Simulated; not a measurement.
Computed results, one entry a study.

**Lattice dynamics of Pa (I4/mmm, 1 atom in the cell)**

Symmetry: I4/mmm, No. 139, tetragonal system. The conventional cell has a = 3.950 Å, b = 3.950 Å, c = 3.197 Å, α = 90.00°, β = 90.00°, γ = 90.00°. Pa has 10 Pa at 3.20 to 3.22 Å nearest.

| Item | Value |
| --- | --- |
| method | DFT PBEsol, scalar-relativistic, plane waves, PAW |
| program | unnamed code |
| settings of one run | cutoff 420 eV, 16×16×16 k-mesh, 4×4×4 q-mesh, Methfessel-Paxton occupations, smearing width 0.2 eV |
| cost | 3 runs, 1.8 min in all on 8 threads of Intel Xeon 6975P-C (Granite Rapids), shared host (the runs of this entry) |
| notes | The volume was held at that of the database entry and not relaxed, so the modes belong to a cell under -6.10 GPa at this level. With no gap, or one that is small against the smearing, the frequencies hang on the k mesh and the smearing, most of all near Kohn anomalies. Spin-orbit coupling is left out, which can matter for the heavy elements here. These are harmonic frequencies at zero temperature: anharmonic shifts, linewidths and thermal expansion are left out. |
| space group after relaxation (within 0.01 Å) | I4/mmm |
| volume per atom | 24.9 Å³ |
| electronic character | no gap on this mesh |
| lowest mode on the q mesh (acoustic modes at Γ apart) | 5.7 cm⁻¹ |
| highest frequency on the path or at a solved wavevector | 119 cm⁻¹ |
| zero-point energy per atom | 14.6 meV |
| heat capacity at 300 K | 24.6 J/(mol atoms K) |
| vibrational entropy at 300 K | 50.6 J/(mol atoms K) |
| Debye temperature (second moment) | 151 K |
| imaginary modes on the 4×4×4 q mesh | none |

The structure is a minimum as far as tested: no mode is imaginary at the 13 irreducible wavevectors of the 4×4×4 mesh, and the softest away from the acoustic zeros lies at 6 cm⁻¹. The volume was held at that of the database entry and not relaxed, so the modes belong to a cell under -6.10 GPa at this level.

[Hosts, paths, dates, database ids (printed as entryN), source tags and the programs' standing remarks are cut or masked in the printed files.]
